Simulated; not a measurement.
# Ge_Al (0) in a 128-atom cell of AlH3 (Fd-3m)

How does the lattice of AlH3 (Fd-3m) respond to Ge_Al at charge 0, and which states lie at the filling edge? The model is a cell of 128 host atoms with 1 Al taken out and 1 Ge put in.

Calculated with an electronic-structure code; plane-wave PAW DFT, LDA; relaxation and single points of a defect supercell.

## 1. The starting structure

The cell holds 128 atoms: 31 Al, 96 H and 1 Ge. Its edges and angles: a = 12.656 Å, b = 12.656 Å, c = 12.656 Å, α = 60.0°, β = 60.0°, γ = 60.0°. It derives from AlH3 (space group Fd-3m). Nearest the centre at fractional (0.562, 0.312, 0.312): Ge65 at 0.00 Å, H74 at 1.71 Å, H16 at 1.71 Å, H71 at 1.71 Å, H13 at 1.71 Å, H69 at 1.71 Å, H11 at 1.71 Å, Al68 at 3.16 Å.

Screening for the image-charge correction: ε∞ = 3.71, ε0 = 7.72, computed on the host (DFPT, LDA).

The cell's shortest repeat is 12.7 Å.

Spin is on, and the cell's moment is fixed at 1 μB.

## 2. Geometry, LDA

Each atom starts 0.03 Å or so off its site in a random direction: a symmetric start keeps its symmetry, and would miss off-centre moves and Jahn–Teller distortions. Forces are taken at the zone centre alone. The electron count is odd, so at least one spin is unpaired; this run locks the moment at 1 μB.

Contents of q0_M1.relax/input.yaml:

```yaml
crystal:
  lattice:
    - [0.0, 8.94912975, 8.94912975]
    - [8.94912975, 0.0, 8.94912975]
    - [8.94912975, 8.94912975, 0.0]
  atoms:
    - { symbol: Al, position: [0.0625, 0.3125, 0.3125] }
    - { symbol: Al, position: [0.3125, 0.0625, 0.3125] }
[... 1 atom line left out ...]
    - { symbol: Al, position: [0.3125, 0.3125, 0.3125] }
[... 1 atom line left out ...]
    - { symbol: H, position: [0.34873169, 0.34873169, 0.15126831] }
[... 1 atom line left out ...]
    - { symbol: H, position: [0.34873169, 0.15126831, 0.34873169] }
[... 1 atom line left out ...]
    - { symbol: H, position: [0.15126831, 0.34873169, 0.34873169] }
    - { symbol: H, position: [0.47373169, 0.47373169, 0.27626831] }
    - { symbol: H, position: [0.27626831, 0.27626831, 0.47373169] }
    - { symbol: H, position: [0.47373169, 0.27626831, 0.47373169] }
    - { symbol: H, position: [0.27626831, 0.47373169, 0.27626831] }
    - { symbol: H, position: [0.27626831, 0.47373169, 0.47373169] }
    - { symbol: H, position: [0.47373169, 0.27626831, 0.27626831] }
[... 2 atom lines left out ...]
    - { symbol: Al, position: [0.3125, 0.3125, 0.5625] }
[... 2 atom lines left out ...]
    - { symbol: H, position: [0.34873169, 0.34873169, 0.65126831] }
    - { symbol: H, position: [0.15126831, 0.34873169, 0.65126831] }
[... 1 atom line left out ...]
    - { symbol: H, position: [0.34873169, 0.15126831, 0.65126831] }
[... 3 atom lines left out ...]
    - { symbol: H, position: [0.47373169, 0.27626831, 0.97373169] }
[... 2 atom lines left out ...]
    - { symbol: H, position: [0.47373169, 0.27626831, 0.77626831] }
[... 1 atom line left out ...]
    - { symbol: Al, position: [0.3125, 0.5625, 0.3125] }
[... 2 atom lines left out ...]
    - { symbol: H, position: [0.15126831, 0.65126831, 0.34873169] }
[... 2 atom lines left out ...]
    - { symbol: H, position: [0.34873169, 0.65126831, 0.34873169] }
    - { symbol: H, position: [0.34873169, 0.65126831, 0.15126831] }
[... 1 atom line left out ...]
    - { symbol: H, position: [0.47373169, 0.97373169, 0.27626831] }
[... 15 atom lines left out ...]
    - { symbol: H, position: [0.47373169, 0.97373169, 0.77626831] }
[... 1 atom line left out ...]
    - { symbol: H, position: [0.47373169, 0.77626831, 0.97373169] }
[... 3 atom lines left out ...]
    - { symbol: Ge, position: [0.5625, 0.3125, 0.3125] }
    - { symbol: Al, position: [0.8125, 0.0625, 0.3125] }
    - { symbol: Al, position: [0.8125, 0.3125, 0.0625] }
    - { symbol: Al, position: [0.8125, 0.3125, 0.3125] }
    - { symbol: H, position: [0.65126831, 0.15126831, 0.34873169] }
    - { symbol: H, position: [0.84873169, 0.34873169, 0.15126831] }
    - { symbol: H, position: [0.65126831, 0.34873169, 0.15126831] }
    - { symbol: H, position: [0.84873169, 0.15126831, 0.34873169] }
    - { symbol: H, position: [0.84873169, 0.15126831, 0.15126831] }
    - { symbol: H, position: [0.65126831, 0.34873169, 0.34873169] }
[... 1 atom line left out ...]
    - { symbol: H, position: [0.77626831, 0.27626831, 0.47373169] }
[... 1 atom line left out ...]
    - { symbol: H, position: [0.77626831, 0.47373169, 0.27626831] }
[... 1 atom line left out ...]
    - { symbol: H, position: [0.97373169, 0.27626831, 0.27626831] }
[... 9 atom lines left out ...]
    - { symbol: H, position: [0.65126831, 0.34873169, 0.84873169] }
[... 1 atom line left out ...]
    - { symbol: H, position: [0.77626831, 0.27626831, 0.97373169] }
    - { symbol: H, position: [0.97373169, 0.27626831, 0.97373169] }
[... 1 atom line left out ...]
    - { symbol: H, position: [0.77626831, 0.47373169, 0.97373169] }
[... 5 atom lines left out ...]
    - { symbol: H, position: [0.65126831, 0.65126831, 0.34873169] }
[... 4 atom lines left out ...]
    - { symbol: H, position: [0.65126831, 0.84873169, 0.34873169] }
    - { symbol: H, position: [0.97373169, 0.97373169, 0.27626831] }
[... 2 atom lines left out ...]
    - { symbol: H, position: [0.77626831, 0.97373169, 0.27626831] }
    - { symbol: H, position: [0.77626831, 0.97373169, 0.47373169] }
[... 16 atom lines left out ...]
    - { symbol: H, position: [0.97373169, 0.77626831, 0.77626831] }
  host:
    repeats: [2, 2, 2]
    atoms:
      - { symbol: Al, position: [0.125, 0.625, 0.625] }
      - { symbol: Al, position: [0.625, 0.125, 0.625] }
      # ... 14 more atoms of the perfect host
basis:
  ecutwfc: 420
  xc_grid: 2
hamiltonian:
  xc: lda
kpoints:
  mp_grid: { grid: [1, 1, 1] }
magnetization:
  spin_polarized: true
  initial_magnetization: 1
  spin_locking: { lock_magnetization: hard }
scf:
  occupations: { method: fixed }
  max_iter: 60
output:
  forces: true
  charged_corrections:
    epsilon: 3.71
    static_epsilon: 7.72
    defect_position: [0.5625, 0.3125, 0.3125]
relax:
  f_tol: 0.02
  max_steps: 80
  random_displacement: { amplitude: 0.03, seed: 2021 }
checkpoint:
  write: "../q0_M1.relax.run"
  compress: false
  write_wavefunctions: true
  write_every: 100000
```

Started as:

```sh
> dft run input.yaml --threads 2 --pin off --max-ram 3768MiB --backend cpu --events-out ev --progress --plain --runs-dir out
```

Numbers of over 12 decimals in the logs are rounded to 6 here.

Log:

```text
[... repeated set-up lines and file paths are left out, and long positions are rounded to six places ...]
Engine: dft, aarch64-unknown-linux-gnu
Pseudopotentials: kind: paw
Pseudopotential: Al, paw, valence charge 3, recommended cutoff 420 eV (normal), Al.paw
Pseudopotential: H, paw, valence charge 1, recommended cutoff 420 eV (normal), H.paw
Pseudopotential: Ge, paw, valence charge 14, recommended cutoff 420 eV (normal), Ge.paw
Functional definition: SPW92
  exchange = slater_x
  correlation = pw_c
Crystal: 128 atoms, lattice volume = 1433.417 Å³
Basis set: ecut = 420 eV, 27941 PW (Γ), exchange–correlation on 180×180×180 points (8 copies of the dense FFT grid, shifted against one another)
Bands: 230, of which v1, the nominal top of the filled ones, is band 102 counted from 1 (101 counted from 0)
Symmetry: 1 space group operations
k-points: 1
Non-local potential: Al, projectors of the file, l = 0: 2, l = 1: 2, l = 2: 1
Non-local potential: H, projectors of the file, l = 0: 2, l = 1: 1
Non-local potential: Ge, projectors of the file, l = 0: 2, l = 1: 2, l = 2: 3, l = 3: 1
PAW form: soft (Blöchl's): semilocal exchange-correlation on the pseudo side does not see the compensation charge
PAW frozen core: Al, regenerated for the run's functional, and the local potential with it (the file was generated under x = pbe(κ = 0.804, μ = 0.219515), c = pbe(β = 0.066725))
PAW frozen core: Ge, regenerated for the run's functional, and the local potential with it (the file was generated under x = pbe(κ = 0.804, μ = 0.219515), c = pbe(β = 0.066725))
PAW one-centre angular grid: Al, 110 points (default); XC on 64 Gauss nodes
PAW one-centre angular grid: H, 110 points (default); XC on 64 Gauss nodes
PAW one-centre angular grid: Ge, 590 points (default); XC on 64 Gauss nodes
Initial density: superposition of atomic densities (chi_scale 0.1, normalization cell, long waves kept (reshape's long-wave potential 0.30 eV rms))
Starting moments: Σ|m| = 1 μB on 128 of 128 sites
Initial wavefunctions: pseudopotential atomic-orbital guess
Functional: x = slater, c = lda
SCF iter   1: F=—  HF=-21639.180166 eV  |F-HF|=—  |Δ(HF+E_count)|=         —  Δρ=3.75e-2 (↑3.68e-2 ↓3.75e-2)  dr2=7.25e1  dr2_m=1.73e-2  M=1.000 μB ∫|m|=1.031 μB  β_m=0.30  ethr=3.10e-3  ⟨swp⟩=4.0  Hψ=1492  notcnv=0  defer=240
preconditioner: auto → Resta (q_TF=auto, 1.970 Å⁻¹)  ε∞=2.4  [insulator: Δε(μ)=0.296 eV  Ē_g=11.494 eV  n_scr=168 (ndim 8)  ℏωp=13.6 eV  f_vac=0.010  ε∞_Penn≈2.4]
spin=Collinear: Resta preconditioning applied to the charge; magnetization (m = ρ↑ − ρ↓) channel mixes plain (no charge-response kernel on spin).
SCF iter   2: F=—  HF=-21624.013379 eV  |F-HF|=—  |Δ(HF+E_count)|=    1.52e1  Δρ=2.50e-2 (↑2.46e-2 ↓2.50e-2)  dr2=3.28e1  dr2_m=1.81e-2  M=1.000 μB ∫|m|=1.040 μB  β_m=0.60  ethr=3.10e-3  ⟨swp⟩=2.5  Hψ=691  notcnv=0  defer=246
SCF iter   3: F=—  HF=-21611.136076 eV  |F-HF|=—  |Δ(HF+E_count)|=    1.29e1  Δρ=2.60e-3 (↑2.60e-3 ↓2.58e-3)  dr2=6.53e-1  dr2_m=5.37e-4  M=1.000 μB ∫|m|=1.076 μB  β_m=0.57  ethr=3.10e-3  ⟨swp⟩=2.5  Hψ=562  notcnv=0  defer=245
SCF iter   4: F=—  HF=-21610.935236 eV  |F-HF|=—  |Δ(HF+E_count)|=   2.01e-1  Δρ=1.35e-3 (↑1.35e-3 ↓1.35e-3)  dr2=1.31e-1  dr2_m=1.56e-4  M=1.000 μB ∫|m|=1.059 μB  β_m=0.72  ethr=3.22e-4  ⟨swp⟩=2.5  Hψ=689  notcnv=0  defer=246
SCF iter   5: F=—  HF=-21610.979491 eV  |F-HF|=—  |Δ(HF+E_count)|=   4.43e-2  Δρ=3.36e-4 (↑3.36e-4 ↓3.17e-4)  dr2=1.39e-2  dr2_m=2.19e-5  M=1.000 μB ∫|m|=1.061 μB  β_m=0.74  ethr=6.43e-5  ⟨swp⟩=2.0  Hψ=427  notcnv=0  defer=253
SCF iter   6: F=—  HF=-21610.989113 eV  |F-HF|=—  |Δ(HF+E_count)|=   9.62e-3  Δρ=8.87e-5 (↑8.87e-5 ↓8.75e-5)  dr2=7.18e-4  dr2_m=8.54e-6  M=1.000 μB ∫|m|=1.062 μB  β_m=0.83  ethr=6.85e-6  ⟨swp⟩=2.0  Hψ=427  notcnv=0  defer=253
SCF iter   7: F=—  HF=-21610.990963 eV  |F-HF|=—  |Δ(HF+E_count)|=   1.85e-3  Δρ=2.45e-5 (↑2.45e-5 ↓2.33e-5)  dr2=4.57e-5  dr2_m=1.28e-7  M=1.000 μB ∫|m|=1.062 μB  β_m=0.88  ethr=3.54e-7  ⟨swp⟩=2.0  Hψ=661  notcnv=0  defer=246
SCF iter   8: F=—  HF=-21610.991075 eV  |F-HF|=—  |Δ(HF+E_count)|=   1.12e-4  Δρ=5.28e-6 (↑5.28e-6 ↓5.22e-6)  dr2=4.29e-6  dr2_m=7.43e-9  M=1.000 μB ∫|m|=1.062 μB  β_m=0.83  ethr=4.93e-9  ⟨swp⟩=4.0  Hψ=953  notcnv=0
SCF iter   9: F=-21610.991078 eV  HF=-21610.991078 eV  |F-HF|=4.36e-7  |Δ(HF+E_count)|=   2.66e-6  Δρ=1.31e-6 (↑1.31e-6 ↓1.20e-6)  dr2=1.36e-7  dr2_m=2.14e-9  M=1.000 μB ∫|m|=1.062 μB  ethr=2.11e-9  ⟨swp⟩=2.0  Hψ=847  notcnv=0
SCF 1 converged in 9 iterations: F = -21610.991078 eV  dr2 = 1.36e-7
  greatest PAW one-centre occupation: 0.999 electrons in one spin orbital (limit 2), on the Ge atom at site 64 (counted from 0), in its partial waves of l = 2
relax step   1: F+E_penalty+E_count = -21610.99107795 eV  Δ(F+E_penalty+E_count) = +0.000e0 eV  max|allowed force component| = 8.660e-1 eV/Å  Δτ_max = 0.0000 Å  (9 SCF iters, dr2 threshold 1.00e-5 eV, accepted)
[... the SCF cycles and remarks between the steps are left out from here to the last step ...]
relax step   2: F+E_penalty+E_count = -21611.46493943 eV  Δ(F+E_penalty+E_count) = -4.739e-1 eV  max|allowed force component| = 2.074e-1 eV/Å  Δτ_max = 0.0879 Å  (5 SCF iters, dr2 threshold 4.69e-5 eV, accepted)
relax step   3: F+E_penalty+E_count = -21611.51384053 eV  Δ(F+E_penalty+E_count) = -4.890e-2 eV  max|allowed force component| = 1.246e-2 eV/Å  Δτ_max = 0.0276 Å  (5 SCF iters, dr2 threshold 2.69e-6 eV, accepted)
iter 1 solved again at ethr=9.47e-10 eV; its pass at ethr=3.10e-3 eV (dr2=1.92e-6 eV) is discarded
SCF iter   1: F=—  HF=-21611.513841 eV  |F-HF|=—  |Δ(HF+E_count)|=         —  Δρ=4.93e-6 (↑4.93e-6 ↓4.86e-6)  dr2=1.92e-6  dr2_m=3.93e-9  M=1.000 μB ∫|m|=1.061 μB  β_m=0.30  ethr=9.47e-10  ⟨swp⟩=1.0  Hψ=1168  notcnv=0  defer=240
SCF iter   2: F=—  HF=-21611.513841 eV  |F-HF|=—  |Δ(HF+E_count)|=   1.99e-7  Δρ=3.24e-6 (↑3.23e-6 ↓3.24e-6)  dr2=9.19e-7  dr2_m=2.04e-9  M=1.000 μB ∫|m|=1.061 μB  β_m=0.47  ethr=9.47e-10  ⟨swp⟩=2.0  Hψ=386  notcnv=0  defer=240
SCF iter   3: F=—  HF=-21611.513841 eV  |F-HF|=—  |Δ(HF+E_count)|=   2.80e-7  Δρ=1.40e-6 (↑1.38e-6 ↓1.40e-6)  dr2=2.07e-7  dr2_m=3.44e-10  M=1.000 μB ∫|m|=1.061 μB  β_m=0.66  ethr=4.53e-10  ⟨swp⟩=2.0  Hψ=327  notcnv=0  defer=240
SCF iter   4: F=-21611.513841 eV  HF=-21611.513841 eV  |F-HF|=6.08e-9  |Δ(HF+E_count)|=   1.61e-7  Δρ=2.11e-7 (↑2.02e-7 ↓2.11e-7)  dr2=4.43e-9  dr2_m=5.64e-12  M=1.000 μB ∫|m|=1.061 μB  ethr=4.93e-11  ⟨swp⟩=3.0  Hψ=864  notcnv=0
SCF 4 converged in 4 iterations: F = -21611.513841 eV  dr2 = 4.43e-9
relax step   4: F+E_penalty+E_count = -21611.51384141 eV  Δ(F+E_penalty+E_count) = -8.779e-7 eV  max|allowed force component| = 1.247e-2 eV/Å  Δτ_max = 0.0000 Å  (4 SCF iters, accepted)
NSCF: frozen V_eff on 1 k-points
the band table was solved once a step of the walk had ended and its energy, with any forces and stress, was formed, with the checks that follow a solve (3076 applications of the Hamiltonian). They found nothing against the state; [...]
SCF converged after 4 iterations
Magnetization: 1.0000 μB (102.0000 up, 101.0000 down)
Absolute magnetization: 1.0367 μB (∫|ρ↑−ρ↓|, with the PAW one-centre terms)
Spin contamination: 0.0002 ħ² per cell (⟨S²⟩ above its minimum at these occupations)
Per-site moments (μB) at R_I (Å): [(0.00331279, 0.701597), (0.00136119, 0.704494), (0.00136027, 0.704443), [... 125 left out ...]
Free energy (F): -21611.513841 eV
Harris-Foulkes:  -21611.513841 eV  (|F-HF|=6.08e-9)
Internal energy: -21611.513841 eV  (E = F + TS)
E sigma→0 (E₀):  -21611.513841 eV
Fermi energy:    1.612512 (↑ 1.612512, ↓ 0.010812) eV
--- Per-component energies (eV) ---
  E_band       = -1012.579034
  E_kinetic    = 2184.270156
  E_local      = -7009.309559  (includes V_loc(G=0)·N_el)
  E_nonlocal   = 882.381240
  E_hartree    = 2759.142264
  E_xc         = -2147.253157
  E_vxc        = -2087.438660  (∫ρ·V_xc dr)
  E_paw        = -15730.407160  (= ΣΔE_a)
  E_vpaw       = -500.647726  (= ΣTr[D̂ρ^β])
  E_aug_tail   = -0.119762  (compensation charges beyond the density's cutoff)
  E_ewald      = -2553.853401
  E_core_change = 3.635539  (= ΣΔE_core)
  E_smearing   = -0.000000  (= −TS)
  E_closure    = -0.000000  (closes the sum)
  Σ components = -21611.513841   (vs F -21611.513841, Δ=0.00e0)
--- Forces (eV/Å), atoms counted from 1 ---
  atom   1  Al    -0.00680023     0.00525332     0.00199846
  atom   2  Al     0.00927610    -0.00202049    -0.00188808
  [... 1 atom left out ...]
  atom   4  Al     0.00299597     0.00973766     0.01020307
  [... 6 atoms left out ...]
  atom  11  H      0.00725993    -0.01062509    -0.00593117
  [... 1 atom left out ...]
  atom  13  H      0.00736707    -0.00136875    -0.00257673
  [... 2 atoms left out ...]
  atom  16  H      0.00007437    -0.00788554    -0.00103262
  [... 48 atoms left out ...]
  atom  65  Ge     0.00136732     0.00223824     0.00084297
  [... 1 atom left out ...]
  atom  67  Al     0.00327760     0.00836938    -0.00197783
  atom  68  Al     0.00342376    -0.01007388    -0.00664374
  atom  69  H     -0.00829712     0.00611082     0.00569895
  [... 1 atom left out ...]
  atom  71  H     -0.00546500     0.00234400    -0.00011891
  [... 2 atoms left out ...]
  atom  74  H     -0.00204476     0.00893731     0.00322529
  [... 54 atoms left out ...]
  max |Σ_I F_I| component: 1.89e-5 eV/Å
--- Band table (eV) ---
  k-point 0 ↑: bands = ["-23.8529", "-23.8527", "-23.8027", "-23.7890", [... 222 left out ...] "10.5955", "10.6000", "10.6375", "10.6587"]
  k-point 0 ↓: bands = ["-23.7979", "-23.7977", "-23.7475", "-23.7316", [... 222 left out ...] "10.6166", "10.6173", "10.6561", "10.6800"]
--- Relaxed structure (4 steps of the walk, 4 accepted, 0 SCFs on fresh bases) ---
  F+E_penalty+E_count = -21611.51384141 eV   max|allowed force component| = 1.247e-2 eV/Å
  atoms:
    - { symbol: Al, position: [0.061960, 0.312951, 0.312420] }
    - { symbol: Al, position: [0.311785, 0.062666, 0.312666] }
    [... 1 atom left out ...]
    - { symbol: Al, position: [0.306175, 0.314066, 0.314039] }
    [... 6 atoms left out ...]
    - { symbol: H, position: [0.470252, 0.474105, 0.277750] }
    [... 1 atom left out ...]
    - { symbol: H, position: [0.470145, 0.277790, 0.473892] }
    [... 2 atoms left out ...]
    - { symbol: H, position: [0.469865, 0.277718, 0.278230] }
    [... 48 atoms left out ...]
    - { symbol: Ge, position: [0.562141, 0.312559, 0.312462] }
    [... 1 atom left out ...]
    - { symbol: Al, position: [0.817759, 0.311404, 0.059484] }
    - { symbol: Al, position: [0.817828, 0.311382, 0.311011] }
    - { symbol: H, position: [0.654210, 0.151119, 0.347322] }
    [... 1 atom left out ...]
    - { symbol: H, position: [0.654168, 0.347490, 0.150908] }
    [... 2 atoms left out ...]
    - { symbol: H, position: [0.654217, 0.347557, 0.346875] }
    [... 54 atoms left out ...]
```

Elapsed: 94 s, on 2 threads of Arm Neoverse V2, shared host; peak memory 2.1 GiB.

Relaxation path:

```tsv
step	energy less that of the first step (eV)	largest force component (eV/Å)
1	0.0000	0.8660
2	-0.4739	0.2074
3	-0.5228	0.0125
4	-0.5228	0.0125
```

The atoms that moved most (Å, from the sites as typed, ahead of the random displacement, the mean shift of all atoms taken out):

```tsv
atom	dx	dy	dz	length
Al4	0.026	-0.040	-0.041	0.063
Al66	-0.039	0.039	0.025	0.061
Al68	-0.026	0.037	0.039	0.059
Al67	-0.039	0.023	0.039	0.059
Al19	0.037	-0.025	-0.039	0.059
Al34	0.037	-0.038	-0.024	0.059
H10	0.043	-0.020	-0.021	0.052
H107	-0.020	0.019	0.041	0.049
```

The largest force component ends at 0.0125 eV/Å, within the tolerance of 0.02 eV/Å. The energy fell by 0.52 eV, counted from the randomly displaced start.

Neighbours of Ge65 at the end:

```tsv
atom	distance (Å)
H13	1.720
H16	1.720
H69	1.720
H74	1.721
H11	1.721
H71	1.721
Al34	3.218
Al19	3.218
Al67	3.218
Al66	3.219
Al68	3.219
Al4	3.220
```

(Continued in part 2 of 2.)

[Logs are printed without paths, hosts, clocks, repeated set-up lines and the standing remarks that a program may print on its own settings, such as how far it seeks lower states.]

[Hosts, paths, dates, database ids (printed as entryN), source tags and the programs' standing remarks are cut or masked in the printed files.]

[A defect's name tells the site on which it was built; relaxed atoms can leave that site.]

[For some hosts the program warned that the k-mesh of the response run may be too coarse for force constants and the static dielectric constant; such warnings are not shown here.]
